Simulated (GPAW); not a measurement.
**O K ELNES/XANES of LiTiO2 (R3m) from DFT**

What does one-electron theory with a core hole give for the O K edge of LiTiO2 (R3m)?

Method: X-ray absorption from dipole matrix elements to empty bands, plane-wave PAW LDA, in GPAW 26.7.0.

### Step 1. The structure

The structure is trigonal, space group R3m (No. 160). Conventional cell: a = 2.917 Å, b = 2.917 Å, c = 15.678 Å, α = 90.00°, β = 90.00°, γ = 120.00°. Ti has 6 O at 2.06 to 2.07 Å nearest. Nearest to O lie 3 Ti at 2.07 Å and 3 Li at 2.13 Å. Nearest to O lie 3 Ti at 2.06 Å and 3 Li at 2.28 Å. Nearest to Li lie 6 O at 2.13 to 2.28 Å. Farther neighbours and most contacts between anions are not listed.

Structure file:

```cif
data_structure
_symmetry_space_group_name_H-M 'P 1'
_symmetry_Int_Tables_number 1
_cell_length_a 5.4908
_cell_length_b 5.4908
_cell_length_c 5.4908
_cell_angle_alpha 30.813
_cell_angle_beta 30.813
_cell_angle_gamma 30.813
_cell_volume 38.52
loop_
_atom_site_label
_atom_site_type_symbol
_atom_site_fract_x
_atom_site_fract_y
_atom_site_fract_z
_atom_site_occupancy
Ti1 Ti 0.00126 0.00126 0.00126 1
O2 O 0.41145 0.41145 0.41145 1
O3 O 0.59265 0.59265 0.59265 1
Li4 Li 0.82798 0.82798 0.82798 1
```

### Step 2. The field without a hole

A plain self-consistent run shows whether there is a gap, which decides the set-up of the core-hole run.

scf.py

```python
import numpy as np
from ase import Atoms
from ase.parallel import parprint, paropen
from gpaw import GPAW, PW, FermiDirac, Mixer, MixerDif, setup_paths
from gpaw.test import gen
setup_paths.insert(0, '.')
gen('O', name='nch1s', xcname='LDA', corehole=(1, 0, 0), write_xml=True)
from gpaw.mpi import world
world.barrier()

atoms = Atoms('TiO2Li',
    cell=[[1.45871281, 0.84218824, 5.22609084],
     [-1.45871281, 0.84218824, 5.22609084],
     [0, -1.68437647, 5.22609084]],
    scaled_positions=[[0.001256, 0.001256, 0.001256],
     [0.411449, 0.411449, 0.411449],
     [0.592647, 0.592647, 0.592647],
     [0.827982, 0.827982, 0.827982]],
    pbc=True)
atoms.calc = calc = GPAW(legacy_gpaw=True, mode=PW(500), xc='LDA', setups={1: 'nch1s'},
    kpts={'size': (10, 10, 10), 'gamma': True}, occupations=FermiDirac(0.05),
    charge=0, mixer=Mixer(0.1, 5, 50), maxiter=150,
    convergence={'density': 0.0001}, txt='scf.txt')
energy = atoms.get_potential_energy() + calc.get_reference_energy()
ef = calc.get_fermi_level()
out = dict(energy=energy, fermi=ef, forces=atoms.get_forces().tolist())
parprint(f'all-electron energy {energy:.4f} eV, Fermi level {ef:.4f} eV')
ev = np.array([[calc.get_eigenvalues(k, s) for k in range(len(calc.get_ibz_k_points()))] for s in range(calc.get_number_of_spins())])
out['homo'], out['lumo'], out['counts'] = ev[ev < ef].max(), ev[ev > ef].min(), sorted(set((ev < ef).sum((0, 2)).tolist()))
out['filled'] = (ev[:, 0] < ef).sum(1).tolist()
import json
with paropen('out.json', 'w') as f:
    json.dump(out, f)
```

On the command line:

```sh
$ OMP_NUM_THREADS=1 mpirun -n 4 gpaw python scf.py
```

Numbers of over 12 decimals in the logs are rounded to 6 here.

The log of the run:

```text
Input parameters:
  convergence: {density: 0.0001}
  kpts: {gamma: True,
         size: (10, 10, 10)}
  maxiter: 150
  mixer: {backend: pulay,
          beta: 0.1,
          method: separate,
          nmaxold: 5,
          weight: 50}
  mode: {ecut: 500.0,
         name: pw}
  occupations: {fixmagmom: False,
                name: fermi-dirac,
                width: 0.05}
  setups: {1: nch1s}

Initialize ...

[... PAW data sets ...]

Reference energy: -27429.373992  # eV

Spin-paired calculation

[... convergence settings ...]
Symmetries present (total): 2
  [... symmetry matrices ...]

1000 k-points: 10 x 10 x 10 Monkhorst-Pack grid + [1/20,1/20,1/20]
282 k-points in the irreducible part of the Brillouin zone
       k-points in crystal coordinates                weights
   0:     0.00000000    0.00000000    0.00000000          1/1000
   1:     0.00000000    0.00000000    0.10000000          2/1000
   2:     0.00000000    0.00000000    0.20000000          2/1000
   3:     0.00000000    0.00000000    0.30000000          2/1000
   4:     0.00000000    0.00000000    0.40000000          2/1000
   5:     0.00000000    0.00000000    0.50000000          1/1000
   6:     0.10000000   -0.10000000    0.00000000          2/1000
   7:     0.10000000   -0.10000000    0.10000000          4/1000
   8:     0.10000000   -0.10000000    0.20000000          4/1000
   9:     0.10000000   -0.10000000    0.30000000          4/1000
          ...
 281:     0.50000000    0.50000000    0.50000000          1/1000

Wave functions: Plane wave expansion
  Cutoff energy: 500.000 eV
  Number of coefficients (min, max): 964, 994
  Pulay-stress correction: 0.000000 eV/Ang^3 (de/decut=0.000000)
  Using FFTW library
  Wavefunction extrapolation:
    Improved wavefunction reuse through dual PAW basis

Occupation numbers: Fermi-Dirac:
  width: 0.0500  # eV

Eigensolver
   Davidson(niter=2)

Densities:
  Coarse grid: 30*30*30 grid
  Fine grid: 60*60*60 grid
  Total Charge: 0.000000

Density mixing:
  Method: separate
  Backend: pulay
  Linear mixing parameter: 0.1
  old densities: 5
  Width of damping distribution: 1.1
  Damping of long wavelength oscillations: 50

[... Hamiltonian set-up ...]
Number of atoms: 4
Number of atomic orbitals: 25
Number of bands in calculation: 19
Number of valence electrons: 25
Bands to converge: occupied

... initialized

Initializing position-dependent things.

Density initialized from atomic densities
Creating initial wave functions:
  19 bands from LCAO basis set

       Li

       O

       O

       Ti

Atomic positions and initial magnetic moments

Positions:
   0 Ti     0.000000    0.000000    0.019692    ( 0.0000,  0.0000,  0.0000)
   1 O      0.000000    0.000000    6.450810    ( 0.0000,  0.0000,  0.0000)
   2 O     -0.000000    0.000000    9.291681    ( 0.0000,  0.0000,  0.0000)
   3 Li    -0.000000    0.000000   12.981327    ( 0.0000,  0.0000,  0.0000)

Unit cell:
           periodic     x           y           z      points  spacing
  1. axis:    yes    1.458713    0.842188    5.226091    30     0.0831
  2. axis:    yes   -1.458713    0.842188    5.226091    30     0.0831
  3. axis:    yes    0.000000   -1.684376    5.226091    30     0.0831

  Lengths:   5.490824   5.490824   5.490824
  Angles:   30.812791  30.812791  30.812791

Effective grid spacing dv^(1/3) = 0.1126

iter:   1   -33.742643
iter:   2   -32.213179   -1.12  -0.99
iter:   3   -31.253262   -1.01  -1.12
iter:   4   -31.253557   -2.44  -1.43
iter:   5   -31.208329   -2.04  -1.43
iter:   6   -31.195927   -2.38  -2.05
iter:   7   -31.186854   -3.04  -2.26
iter:   8   -31.186862c  -3.65  -2.69
iter:   9   -31.185760c  -3.98  -2.74
iter:  10   -31.185729c  -4.74  -3.27
iter:  11   -31.185721c  -5.77  -3.30
iter:  12   -31.185704c  -5.29  -3.36
iter:  13   -31.185705c  -6.38  -3.88
iter:  14   -31.185705c  -6.74  -4.05c
iter:  15   -31.185706c  -7.72c -4.48c

Converged after 15 iterations.

Dipole moment: (-0.000000, 0.000000, 4.524852) |e|*Ang

Energy contributions relative to reference atoms: (reference = -27429.373992)

Kinetic:        +21.231687
Potential:      -23.368096
External:        +0.000000
XC:             -29.081320
Entropy (-ST):   -0.015814
Local:           +0.039931
SIC:             +0.000000
--------------------------
Free energy:    -31.193612
Extrapolated:   -31.185706

Showing only first 2 kpts
 Kpt  Band  Eigenvalues  Occupancy
  0    10      4.02502    2.00000
  0    11      4.02502    2.00000
  0    12      7.92830    0.00239
  0    13      7.92832    0.00239

  1    10      3.83182    2.00000
  1    11      3.87661    2.00000
  1    12      7.84869    0.01171
  1    13      8.10860    0.00007

Fermi level: 7.59197

No gap
No difference between direct/indirect transitions

Forces in eV/Ang:
  0 Ti    0.00000    0.00000    0.03565
  1 O     0.00000    0.00001   -0.41940
  2 O     0.00000   -0.00001    0.43717
  3 Li    0.00000   -0.00000   -0.05818
Scalar-relativistic atomic LDA calculation for O (Oxygen, Z=8)
Core hole in 1s state (1s occupation: 2.0)
300 radial gridpoints.
|------------------------------------------------|
|------------------------------------------------|
[... the atom generator's iteration count ...]

Energy contributions:
-------------------------
Kinetic:      +74.266897
XC:            -7.772280
Potential:   -141.018865
-------------------------
Total:        -74.524248

state      eigenvalue         ekin         rmax
-----------------------------------------------
1s^2.0 :   -18.772897    28.821965        0.130
2s^2.0 :    -0.872866     3.204810        0.874
2p^4.0 :    -0.337925     2.553337        0.813
-----------------------------------------------
(units: Bohr and Hartree)

Generating PAW setup
Kinetic energy of the core from tauc = 57.689706
Cutoffs:
rc(s)=1.300
rc(p)=1.130
rc(d)=1.170
rc(vbar)=1.300
rc(comp)=1.260
rc(nct)=1.300

Kinetic energy of the core states: 57.643930
Charge: 0.0
Core electrons: 2.0
Valence electrons: 6.0
Pseudo-core charge: 0.000776
Shape function alpha=6.299
Pseudo-electron charge 5.666261
state    eigenvalue         norm
--------------------------------
2s(2) :    -0.872866     1.079797
*s    :     0.127134
2p(4) :    -0.337925     0.876472
*p    :     0.662075
*d    :     0.000000
--------------------------------

Diagonalizing with gridspacing h=0.050

state   all-electron     PAW
-------------------------------
2s:      -0.872866    -0.873954
2p:      -0.337925    -0.341740
*d:                    0.050276
*f:                    0.077289
-------------------------------
all-electron energy -27460.5597 eV, Fermi level 7.5920 eV
```

Elapsed: 65 s, on 4 MPI ranks of Arm Neoverse V2, shared host; peak memory 0.26 GiB.

The mesh shows no gap, so the system is treated as a metal and the core electron is put at the Fermi level (neutral cell).

### Step 3. Spectrum without a core hole, O atom 2

This cheap baseline ignores the attraction of the hole: it shows the absorber's empty states as they are in the ground state. The data set with a hole of occupation 0 only carries the core orbital.

The absorber has 3 Ti at 2.07 Å and 3 Li at 2.13 Å (octahedral, site symmetry 3m).

xas.py

```python
import numpy as np
from ase import Atoms
from ase.parallel import parprint, paropen
from gpaw import GPAW, PW, FermiDirac, Mixer, MixerDif, setup_paths
from gpaw.test import gen
setup_paths.insert(0, '.')
gen('O', name='nch1s', xcname='LDA', corehole=(1, 0, 0), write_xml=True)
from gpaw.mpi import world
world.barrier()

atoms = Atoms('TiO2Li',
    cell=[[1.45871281, 0.84218824, 5.22609084],
     [-1.45871281, 0.84218824, 5.22609084],
     [0, -1.68437647, 5.22609084]],
    scaled_positions=[[0.001256, 0.001256, 0.001256],
     [0.411449, 0.411449, 0.411449],
     [0.592647, 0.592647, 0.592647],
     [0.827982, 0.827982, 0.827982]],
    pbc=True)
atoms.calc = calc = GPAW(legacy_gpaw=True, mode=PW(500), xc='LDA', setups={1: 'nch1s'},
    kpts={'size': (13, 13, 13), 'gamma': True}, occupations=FermiDirac(0.1),
    charge=0, mixer=Mixer(0.1, 5, 50), maxiter=150,
    convergence={'density': 0.0001}, txt='scf.txt')
energy = atoms.get_potential_energy() + calc.get_reference_energy()
ef = calc.get_fermi_level()
out = dict(energy=energy, fermi=ef, forces=atoms.get_forces().tolist())
parprint(f'all-electron energy {energy:.4f} eV, Fermi level {ef:.4f} eV')
ev = np.array([[calc.get_eigenvalues(k, s) for k in range(len(calc.get_ibz_k_points()))] for s in range(calc.get_number_of_spins())])
out['homo'], out['lumo'], out['counts'] = ev[ev < ef].max(), ev[ev > ef].min(), sorted(set((ev < ef).sum((0, 2)).tolist()))
out['filled'] = (ev[:, 0] < ef).sum(1).tolist()

from ase.units import Ha
from gpaw.xas import dipole_matrix_elements
nb = int(calc.get_number_of_electrons() / 2) + 31
top = nb
nscf = calc.fixed_density(kpts={'size': (8, 8, 8), 'gamma': True},
    convergence={'eigenstates': 1.0}, txt='nscf.txt')
nscf.diagonalize_full_hamiltonian(nbands=nb)
cell = atoms.cell.array
ops = [cell.T @ U.T @ np.linalg.inv(cell.T) for U in nscf.wfs.kd.symmetry.op_scc]
E = np.arange(-25, 34, 0.1)
fwhm = np.interp(E, [4, 25], [0.9, 3.5])
Y, X, zero, highest = 0, 0, 1e9, 1e9
for spin in range(nscf.get_number_of_spins()):
    wfs = nscf.wfs
    A = dipole_matrix_elements(wfs.setups[1])
    eps = np.zeros((wfs.kd.nibzkpts, nb))
    d = np.zeros((3, A.shape[1], wfs.kd.nibzkpts, nb), complex)
    for kpt in wfs.kpt_u:
        if kpt.s == spin and 1 in kpt.P_ani:
            eps[kpt.k] = kpt.eps_n * Ha
            d[:, :, kpt.k] = (kpt.weight * wfs.nspins / 2) ** 0.5 * np.inner(A, kpt.P_ani[1])
    world.sum(eps)
    world.sum(d)
    T = np.einsum('amkn,bmkn->abkn', d, d.conj()).real
    T = sum(np.einsum('ai,ijkn,bj->abkn', R, T, R) for R in ops) / len(ops)
    empty = eps > ef
    zero, highest = min(zero, eps[empty].min()), min(highest, eps[:, top - 1].min())
    lines = [(eps, T, empty)] if spin == 0 else lines + [(eps, T, empty)]
for eps, T, empty in lines:
    f = np.einsum('aakn->akn', T).reshape(3, -1)
    x = eps.ravel() - zero
    w = np.interp(x, E, fwhm) / 2.35482
    g = np.exp(-0.5 * ((E[:, None] - x) / w) ** 2) / (w * (2 * np.pi) ** 0.5)
    Y = Y + (f * empty.ravel()) @ g.T
    X = X + (f * ~empty.ravel()) @ g.T
out.update(E=E.round(2).tolist(), xas=Y.tolist(), xes=X.tolist(), zero=zero, valid=highest - zero, nk=len(eps), nb=nb)
for i in range(0, len(E), 10):
    parprint(f'{E[i]:7.2f}', *(f'{v:10.3e}' for v in Y[:, i]))
import json
with paropen('out.json', 'w') as f:
    json.dump(out, f)
```

On the command line:

```sh
$ OMP_NUM_THREADS=1 mpirun -n 4 gpaw python xas.py
```

The log of the run:

```text
Input parameters:
  convergence: {density: 0.0001}
  kpts: {gamma: True,
         size: (13, 13, 13)}
  maxiter: 150
  mixer: {backend: pulay,
          beta: 0.1,
          method: separate,
          nmaxold: 5,
          weight: 50}
  mode: {ecut: 500.0,
         name: pw}
  occupations: {fixmagmom: False,
                name: fermi-dirac,
                width: 0.1}
  setups: {1: nch1s}

Initialize ...

[...]
*p    :     0.662075
*d    :     0.000000
--------------------------------

Diagonalizing with gridspacing h=0.050

state   all-electron     PAW
-------------------------------
2s:      -0.872866    -0.873954
2p:      -0.337925    -0.341740
*d:                    0.050276
*f:                    0.077289
-------------------------------
all-electron energy -27460.5619 eV, Fermi level 7.5450 eV
[...]
32.00  1.492e-04  1.492e-04  9.300e-05
  33.00  1.505e-04  1.505e-04  1.005e-04
[key lines of the parts left out:]
Converged after 15 iterations.
Dipole moment: (-0.000000, 0.000000, 4.525092) |e|*Ang
Free energy:    -31.215472
Fermi level: 7.54500
```

It took 4.4 min on 4 MPI ranks; peak memory 0.46 GiB; 17 min of CPU time.

The O K spectrum, O atom 2, no core hole (energy from the lowest empty level; intensity scaled to a mean of 1 over the first 20 eV; polarised curves are means over the symmetry-equivalent atoms):

```csv
E (eV),isotropic,ε ⊥ c,ε ∥ c
-2.0,0.00,0.00,0.00
-1.5,0.00,0.00,0.00
-1.0,0.00,0.00,0.01
-0.5,0.08,0.07,0.09
0.0,0.49,0.45,0.56
0.5,1.08,0.94,1.37
1.0,1.19,1.03,1.51
1.5,1.07,1.13,0.96
2.0,0.76,0.94,0.38
2.5,0.89,1.11,0.47
3.0,2.01,2.33,1.36
3.5,1.99,2.03,1.91
4.0,0.73,0.63,0.93
4.5,0.35,0.33,0.40
5.0,0.75,0.73,0.80
5.5,1.31,1.27,1.37
6.0,1.22,1.18,1.29
6.5,0.70,0.68,0.74
7.0,0.60,0.61,0.57
7.5,0.87,0.94,0.75
8.0,1.12,1.21,0.93
8.5,1.08,1.12,1.01
9.0,0.96,0.89,1.09
9.5,0.93,0.84,1.13
10.0,1.00,0.96,1.08
10.5,1.20,1.18,1.23
11.0,1.58,1.52,1.72
11.5,2.02,1.89,2.26
12.0,2.26,2.17,2.43
12.5,2.25,2.28,2.20
13.0,2.05,2.15,1.84
13.5,1.68,1.76,1.52
14.0,1.21,1.21,1.20
14.5,0.79,0.73,0.90
15.0,0.49,0.41,0.65
15.5,0.33,0.26,0.46
16.0,0.26,0.22,0.34
16.5,0.27,0.25,0.29
17.0,0.32,0.33,0.30
17.5,0.38,0.41,0.33
18.0,0.43,0.47,0.36
18.5,0.44,0.48,0.37
19.0,0.43,0.46,0.36
19.5,0.40,0.43,0.33
20.0,0.38,0.41,0.30
20.5,0.37,0.42,0.28
21.0,0.38,0.43,0.28
21.5,0.40,0.45,0.29
22.0,0.42,0.46,0.32
22.5,0.43,0.47,0.36
23.0,0.44,0.46,0.41
23.5,0.45,0.44,0.46
24.0,0.44,0.41,0.50
24.5,0.44,0.38,0.54
25.0,0.43,0.36,0.58
25.5,0.42,0.33,0.60
26.0,0.42,0.32,0.62
26.5,0.42,0.32,0.62
27.0,0.43,0.33,0.62
27.5,0.45,0.36,0.62
28.0,0.49,0.42,0.63
28.5,0.56,0.51,0.66
29.0,0.65,0.63,0.70
29.5,0.78,0.79,0.76
30.0,0.92,0.97,0.82
30.5,1.07,1.17,0.88
31.0,1.21,1.36,0.93
31.5,1.33,1.51,0.97
32.0,1.42,1.62,1.01
```

Main maxima below 24 eV (height): 0.8 eV (1.20), 3.2 eV (2.26), 5.7 eV (1.38), 8.2 eV (1.13), 12.2 eV (2.28) and 18.4 eV (0.45). A K edge sees empty p states; the first features are O p mixed into the empty d states of the Ti neighbours, and the broad ones above probably into the cations' higher empty bands.

The same matrix elements for filled bands give the O K emission of O atom 2 (ground-state approximation; energy from the lowest empty level, largest value 1):

```csv
E (eV),emission
-24.00,0.00
-23.25,0.00
-22.50,0.00
-21.75,0.00
-21.00,0.00
-20.25,0.00
-19.50,0.00
-18.75,0.00
-18.00,0.00
-17.25,0.00
-16.50,0.00
-15.75,0.00
-15.00,0.00
-14.25,0.00
-13.50,0.00
-12.75,0.00
-12.00,0.00
-11.25,0.00
-10.50,0.00
-9.75,0.00
-9.00,0.00
-8.25,0.03
-7.50,0.32
-6.75,0.72
-6.00,0.87
-5.25,0.96
-4.50,0.82
-3.75,0.43
-3.00,0.04
-2.25,0.00
-1.50,0.00
-0.75,0.04
0.00,0.05
0.75,0.00
1.50,0.00
2.25,0.00
3.00,0.00
```

Emission maxima: -5.4 eV (1.00) and -0.4 eV (0.06).

### Step 4. Spectrum without a core hole, O atom 3

This cheap baseline ignores the attraction of the hole: it shows the absorber's empty states as they are in the ground state. The data set with a hole of occupation 0 only carries the core orbital.

The absorber has 3 Ti at 2.06 Å and 3 Li at 2.28 Å (distorted trigonal prismatic, site symmetry 3m).

xas.py, as its differences from that of step 3:

```diff
@@ -19,3 +19,3 @@
     pbc=True)
-atoms.calc = calc = GPAW(legacy_gpaw=True, mode=PW(500), xc='LDA', setups={1: 'nch1s'},
+atoms.calc = calc = GPAW(legacy_gpaw=True, mode=PW(500), xc='LDA', setups={2: 'nch1s'},
     kpts={'size': (13, 13, 13), 'gamma': True}, occupations=FermiDirac(0.1),
@@ -45,3 +45,3 @@
     wfs = nscf.wfs
-    A = dipole_matrix_elements(wfs.setups[1])
+    A = dipole_matrix_elements(wfs.setups[2])
     eps = np.zeros((wfs.kd.nibzkpts, nb))
@@ -49,5 +49,5 @@
     for kpt in wfs.kpt_u:
-        if kpt.s == spin and 1 in kpt.P_ani:
+        if kpt.s == spin and 2 in kpt.P_ani:
             eps[kpt.k] = kpt.eps_n * Ha
-            d[:, :, kpt.k] = (kpt.weight * wfs.nspins / 2) ** 0.5 * np.inner(A, kpt.P_ani[1])
+            d[:, :, kpt.k] = (kpt.weight * wfs.nspins / 2) ** 0.5 * np.inner(A, kpt.P_ani[2])
     world.sum(eps)
```

The log of the run:

```text
Input parameters:
  convergence: {density: 0.0001}
  kpts: {gamma: True,
         size: (13, 13, 13)}
  maxiter: 150
  mixer: {backend: pulay,
          beta: 0.1,
          method: separate,
          nmaxold: 5,
          weight: 50}
  mode: {ecut: 500.0,
         name: pw}
  occupations: {fixmagmom: False,
                name: fermi-dirac,
                width: 0.1}
  setups: {2: nch1s}

Initialize ...

[...]
*p    :     0.662075
*d    :     0.000000
--------------------------------

Diagonalizing with gridspacing h=0.050

state   all-electron     PAW
-------------------------------
2s:      -0.872866    -0.873954
2p:      -0.337925    -0.341740
*d:                    0.050276
*f:                    0.077289
-------------------------------
all-electron energy -27460.5619 eV, Fermi level 7.5450 eV
[...]
32.00  1.374e-04  1.374e-04  9.562e-05
  33.00  1.531e-04  1.531e-04  1.011e-04
[key lines of the parts left out:]
Converged after 15 iterations.
Dipole moment: (-0.000000, 0.000000, 4.525092) |e|*Ang
Free energy:    -31.215472
Fermi level: 7.54500
```

Elapsed: 3.9 min, on 4 MPI ranks; peak memory 0.46 GiB.

The O K spectrum, O atom 3, no core hole (energy from the lowest empty level; intensity scaled to a mean of 1 over the first 20 eV; polarised curves are means over the symmetry-equivalent atoms):

```csv
E (eV),isotropic,ε ⊥ c,ε ∥ c
-2.00,0.00,0.00,0.00
-1.25,0.00,0.00,0.00
-0.50,0.08,0.07,0.09
0.25,0.81,0.69,1.04
1.00,1.17,0.94,1.63
1.75,0.91,1.04,0.65
2.50,0.89,1.13,0.39
3.25,2.52,2.91,1.75
4.00,0.87,0.75,1.11
4.75,0.65,0.67,0.62
5.50,1.64,1.54,1.85
6.25,1.12,0.95,1.45
7.00,0.55,0.47,0.71
7.75,0.72,0.68,0.79
8.50,0.79,0.73,0.91
9.25,1.20,1.20,1.22
10.00,1.74,1.91,1.40
10.75,1.69,1.85,1.36
11.50,1.70,1.70,1.70
12.25,1.72,1.60,1.96
13.00,1.50,1.33,1.83
13.75,1.14,1.00,1.42
14.50,0.74,0.67,0.90
15.25,0.46,0.44,0.49
16.00,0.31,0.33,0.27
16.75,0.30,0.35,0.18
17.50,0.36,0.45,0.19
18.25,0.42,0.51,0.24
19.00,0.43,0.50,0.29
19.75,0.42,0.47,0.32
20.50,0.42,0.46,0.33
21.25,0.44,0.48,0.35
22.00,0.48,0.52,0.40
22.75,0.52,0.54,0.47
23.50,0.53,0.53,0.55
24.25,0.52,0.48,0.59
25.00,0.49,0.43,0.60
25.75,0.46,0.40,0.59
26.50,0.45,0.38,0.57
27.25,0.45,0.39,0.57
28.00,0.50,0.44,0.62
28.75,0.60,0.54,0.71
29.50,0.74,0.70,0.83
30.25,0.93,0.92,0.94
31.00,1.12,1.18,1.01
31.75,1.31,1.44,1.05
```

Main maxima below 24 eV (height): 0.8 eV (1.19), 3.3 eV (2.54), 5.7 eV (1.71), 10.2 eV (1.77), 12.0 eV (1.74) and 23.5 eV (0.53). 

The same matrix elements for filled bands give the O K emission of O atom 3 (ground-state approximation; energy from the lowest empty level, largest value 1):

```csv
E (eV),emission
-24.00,0.00
-23.25,0.00
-22.50,0.00
-21.75,0.00
-21.00,0.00
-20.25,0.00
-19.50,0.00
-18.75,0.00
-18.00,0.00
-17.25,0.00
-16.50,0.00
-15.75,0.00
-15.00,0.00
-14.25,0.00
-13.50,0.00
-12.75,0.00
-12.00,0.00
-11.25,0.00
-10.50,0.00
-9.75,0.00
-9.00,0.00
-8.25,0.02
-7.50,0.20
-6.75,0.55
-6.00,0.71
-5.25,0.88
-4.50,0.99
-3.75,0.49
-3.00,0.05
-2.25,0.00
-1.50,0.00
-0.75,0.04
0.00,0.05
0.75,0.00
1.50,0.00
2.25,0.00
3.00,0.00
```

Emission maxima: -4.6 eV (1.00).

[end of part 1 of 4]

[Banner, clock and machine lines of the logs are left out without a mark of their own.]

[Logs are printed without paths, hosts, clocks, repeated set-up lines and the standing remarks that a program may print on its own settings, such as how far it seeks lower states.]

[Hosts, paths, dates, database ids (printed as entryN), source tags and the programs' standing remarks are cut or masked in the printed files.]

[Lists of maxima count a maximum above −3 eV only where it reaches 4 % of the highest in the window and stands out from its surroundings by 2 % of it (1.5 % where it reaches 55 %); shoulders and weaker maxima are passed over, and of the rest the first, up to two pre-edge ones and the few strongest are named.]
